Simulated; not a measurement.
# Collinear magnetic orders of GdP, part 2 of 2

Aim: find out whether GdP carries moments, and which collinear order costs least.

Plane-wave spin-polarised DFT; first run at PBEsol with U = 6 eV on Gd f; each input names its own settings.

So far, largest site moment (μB): step 2 (order 1, typed as ferro +) 7.01.

## Step 3: Run 2 (antiferro q=(0,1/2,1/2) +−)

Level of this step: PBEsol with U = 6 eV on Gd f; plane-wave spin-polarised DFT, collinear, default PAW files, self-consistent single point.

Wavevectors q are in fractions of the reciprocal vectors of the first cell as typed.

Now an order with opposed moments, at the same cutoff and smearing.

The cell is doubled to 4 atoms to hold this order.

Input file input.yaml:

```yaml
crystal:
  lattice:
    - [0.0, 2.8699375197, 2.8699375197]
    - [5.7398750394, 0.0, 5.7398750394]
    - [5.7398750394, 2.8699375197, 2.8699375197]
  atoms:
    - { symbol: Gd, position: [0.0, 0.0, 0.0], spin: 7.0 }
    - { symbol: Gd, position: [0.0, 0.5, 0.0], spin: -7.0 }
    - { symbol: P, position: [0.5, 0.0, 0.5] }
    - { symbol: P, position: [0.5, 0.5, 0.5] }
magnetization:
  spin_polarized: true
kpoints:
  mp_grid: { grid: [12, 6, 12] }
hamiltonian:
  xc: pbesol
  hubbard:
    sites: [{ species: Gd, l: f, u_eff: 6.0 }]
    projectors: ortho-atomic
scf:
  occupations: { method: fermi_dirac, width: 0.1 }
  lower_state_search: "off"
checkpoint:
  write: ground.run
  compress: false
  write_wavefunctions: false
  write_every: 100000
```

The run is started by

```
$ dft run input.yaml --threads 4 --pin off --max-ram 8192MiB --backend cpu --events-out ev --progress --plain --runs-dir out
```

Numbers of over 12 decimals in the logs are rounded to 6 here.

The program printed:

```text
basis.fft_grid_basis auto: the FFT boxes are laid along the combinations [[1, 0, 0], [0, 1, -1], [-1, 0, 1]] of the cell's own vectors, 4.059, 4.059 and 5.740 Å long. The dense box has 30×30×40 points. Along the cell's own vectors, as sized, it would have 30×60×48, 2.40 times as many. basis.fft_grid_basis: typed keeps the cell's own vectors: state it where this run's energies or levels are differenced outside the engine with another run's, or held beside a run that keeps those vectors.
[...]
Crystal: 4 atoms, lattice volume = 94.553 Å³
Basis set: ecut = 420 eV, 1875 PW (Γ), FFT grids on a1, a2−a3, −a1+a3
Bands: 36, of which v1, the nominal top of the filled ones, is band 23 counted from 1 (22 counted from 0)
Symmetry: 16 space group operations
[...]
k-points: 100 of 864
[...]
Starting moments: Σ|m| = 14 μB on 2 of 4 sites
Starting magnetic order: antiferromagnet; a translation exchanges its spin sublattices: spin-degenerate at every k-point
[...]
SCF iter   1: F=—  HF=-19936.569995 eV  |F-HF|=—  |Δ(HF+E_count)|=         —  Δρ=2.25e-1 (↑2.25e-1 ↓2.25e-1)  dr2=2.07e0  dr2_m=4.35e1  M=0.000 μB ∫|m|=14.676 μB  β_m=1.00  ethr=3.10e-3  ⟨swp⟩=6.0  Hψ=15811  notcnv=0  defer=17
[...]
SCF iter   9: F=—  HF=-19942.019948 eV  |F-HF|=—  |Δ(HF+E_count)|=   9.52e-2  Δρ=9.59e-4 (↑9.59e-4 ↓9.59e-4)  dr2=1.07e-4  dr2_m=7.63e-4  M=0.000 μB ∫|m|=14.357 μB  β_m=0.30  ethr=3.89e-8  ⟨swp⟩=3.1  Hψ=9277  notcnv=0  defer=138
[...]
spin-set hold released at iteration 9 (settled: charge residual and site-moment steps within their bounds): the magnetisation degrees of freedom join the quasi-Newton model from the next iteration; the mixer history was flushed
SCF iter  10: F=—  HF=-19942.067356 eV  |F-HF|=—  |Δ(HF+E_count)|=   4.74e-2  Δρ=7.92e-4 (↑7.92e-4 ↓7.92e-4)  dr2=1.07e-5  dr2_m=5.40e-4  M=0.000 μB ∫|m|=14.356 μB  β_m=0.65  ethr=3.89e-8  ⟨swp⟩=3.6  Hψ=8036  notcnv=0  defer=149
[...]
SCF iter  15: F=-19942.115181 eV  HF=-19942.115181 eV  |F-HF|=1.04e-9  |Δ(HF+E_count)|=   1.11e-8  Δρ=9.84e-7 (↑9.84e-7 ↓9.84e-7)  dr2=1.81e-9  dr2_m=5.50e-10  M=0.000 μB ∫|m|=14.356 μB  ethr=1.23e-10  ⟨swp⟩=1.0  Hψ=9682  notcnv=0
SCF 1 converged in 15 iterations: F = -19942.115181 eV  dr2 = 1.81e-9
[...]
SCF converged after 15 iterations
an eigenvalue changed by more than its tolerance at an iteration that met the thresholds in force, so the SCF went on 1 time: the last check found none over its tolerance
Magnetization: 0.0000 μB (23.0000 up, 23.0000 down)
Absolute magnetization: 14.3558 μB (∫|ρ↑−ρ↓|, with the PAW one-centre terms)
[...]
Per-site moments (μB) at R_I (Å): [(7.016831, 1.183849), (-7.016831, 1.183849), (0.039709, 1.183849), (-0.039709, 1.183849)]
Free energy (F): -19942.115181 eV
[...]
Internal energy: -19942.098574 eV  (E = F + TS)
E sigma→0 (E₀):  -19942.106877 eV
Entropy (-TS):   -0.016607 eV (-4.152 meV/atom)
Fermi energy:    10.893067 eV
[...]
Occupation matrices written to <dir>
```

Elapsed: 13 s, on 4 threads of Arm Neoverse V1, shared host; peak memory 0.83 GiB.

Site moment by atom:

| atom | site moment (μB) |
| --- | --- |
| Gd1 | 7.02 |
| Gd2 | -7.02 |
| P3 | 0.04 |
| P4 | -0.04 |

The run ends antiferromagnetic, with moments up to 7.02 μB, 0.335 meV an atom below the first run in free energy.

## Step 4: Order 3, typed as antiferro q=(0,0,1/2) +−

The density is converged from the given moments; the state reached depends on that start.

The cell is doubled to 4 atoms to hold this order.

This run holds the same structure in another cell (b 8.117 → 4.059 Å, c 7.030 → 8.117 Å, α 30.0 → 60.0°, β 54.7 → 60.0°).

input.yaml, the sections that differ from step 3:

```yaml
crystal:
  lattice:
    - [0.0, 2.8699375197, 2.8699375197]
    - [2.8699375197, 0.0, 2.8699375197]
    - [5.7398750394, 5.7398750394, 0.0]
  atoms:
    - { symbol: Gd, position: [0.0, 0.0, 0.0], spin: 7.0 }
    - { symbol: Gd, position: [0.0, 0.0, 0.5], spin: -7.0 }
    - { symbol: P, position: [0.5, 0.5, 0.25] }
    - { symbol: P, position: [0.5, 0.5, 0.75] }
kpoints:
  mp_grid: { grid: [12, 12, 6] }
# magnetization, hamiltonian, scf, checkpoint: as in step 3
```

The program printed:

```text
[...]
Crystal: 4 atoms, lattice volume = 94.553 Å³
Basis set: ecut = 420 eV, 1853 PW (Γ)
Bands: 36, of which v1, the nominal top of the filled ones, is band 23 counted from 1 (22 counted from 0)
Symmetry: 12 space group operations
[...]
k-points: 98 of 864
[...]
Starting moments: Σ|m| = 14 μB on 2 of 4 sites
[...]
Per-site moments (μB) at R_I (Å): [(7.028002, 1.183849), (-7.028002, 1.183849), (7.403925812447408e-18, 1.183849), (-2.988594119540433e-17, 1.183849)]
Free energy (F): -19942.122454 eV
[...]
Internal energy: -19942.105545 eV  (E = F + TS)
E sigma→0 (E₀):  -19942.114000 eV
Entropy (-TS):   -0.016909 eV (-4.227 meV/atom)
Fermi energy:    10.896458 eV
[...]
Occupation matrices written to <dir>
[key lines of the parts left out:]
SCF converged after 11 iterations
Magnetization: 0.0000 μB (23.0000 up, 23.0000 down)
```

Wall time 8.6 s (4 threads); peak memory 0.83 GiB; 31 s of CPU time.

Site moment by atom:

```
atom  site moment (μB)
 Gd1              7.03
 Gd2             -7.03
  P3              0.00
  P4              0.00
```

The run ends antiferromagnetic, with moments up to 7.03 μB, 2.15 meV an atom below the first run in free energy.

## Step 5: The states side by side

Lowest of the starts tried; no proof of the ground state. Ranking, by row:

```
               typed order        final state  order kept  energy over the lowest (meV an atom)  energy (meV a magnetic atom)  largest moment (μB)  net moment (μB a cell)  atoms
  antiferro q=(0,0,1/2) +-  antiferromagnetic         yes                                     0                             0                7.028                       0      4
antiferro q=(0,1/2,1/2) +-  antiferromagnetic         yes                                 1.818                         3.637                7.017                       0      4
                   ferro +      ferromagnetic         yes                                 2.154                         4.308                7.009                   7.005      2
```

## Step 6: Check by the couplings

Couplings from a run on the lowest state (constrained moments), the nearest shells, then any above a tenth of the largest J:

```
 pair  distance (Å)  mean J (meV)  range within the shell (meV)
Gd–Gd          4.06        0.0992                         0.025
Gd–Gd          5.74        -0.362                             0
Gd–Gd          7.03       -0.0152                             0
Gd–Gd          8.12        0.0257                             0
Gd–Gd          9.08       -0.0110                             0
Gd–Gd          9.94       0.00268                             0
```

With E = −Σ J e·e over ordered pairs, summed pair by pair out to 10.74 Å, the orders cost (meV a magnetic atom):

```
               typed order  self-consistent  from the couplings
  antiferro q=(0,0,1/2) +-              0.0                 0.0
antiferro q=(0,1/2,1/2) +-              3.6                 4.6
                   ferro +              4.3                 4.0
```

## Step 7: Summary of results

```
lowest state found                : antiferromagnetic (typed antiferro q=(0,0,1/2) +−)
largest site moment in that state : 7.03 μB
net moment a cell in that state   : 0 μB
next state                        : antiferromagnetic, 3.64 meV a magnetic atom higher
```

Of the runs that finished, the antiferromagnetic state from the start «antiferro q=(0,0,1/2) +−» lies lowest, with moments up to 7.03 μB, 3.6 meV a magnetic atom below the next, another antiferromagnetic state. The moments on Gd change by no more than 1 % between the orders, so they keep their size. The couplings rank the orders otherwise than the self-consistent runs; why was not tested.

**Limits.** Only free energies at a smearing of 0.1 eV are compared; with states at the Fermi level the differences shift at zero width. Only 3 distinct end states were reached, which is no proof of the ground state: further patterns and wavevectors are not in the ranking. The cell is a computed entry of a database, at its computed volume; whether it is the phase that this substance takes at low temperature was not checked, so the results belong to this structure alone. The program's own search for lower states was off in the run that this rests on. The 4f shell is half filled, so it carries no orbital moment to first order.

[Logs and program files are shortened in this print: banners, set-up blocks, solver, clock and traceback lines can be left out without a mark of their own.]

[Logs are printed without paths, hosts, clocks, repeated set-up lines and the standing remarks that a program may print on its own settings, such as how far it seeks lower states.]

[Hosts, paths, dates, database ids (printed as entryN), source tags and the programs' standing remarks are cut or masked in the printed files.]

[Where a cell is said to come from a database of computed structures, the database is the Materials Project.]
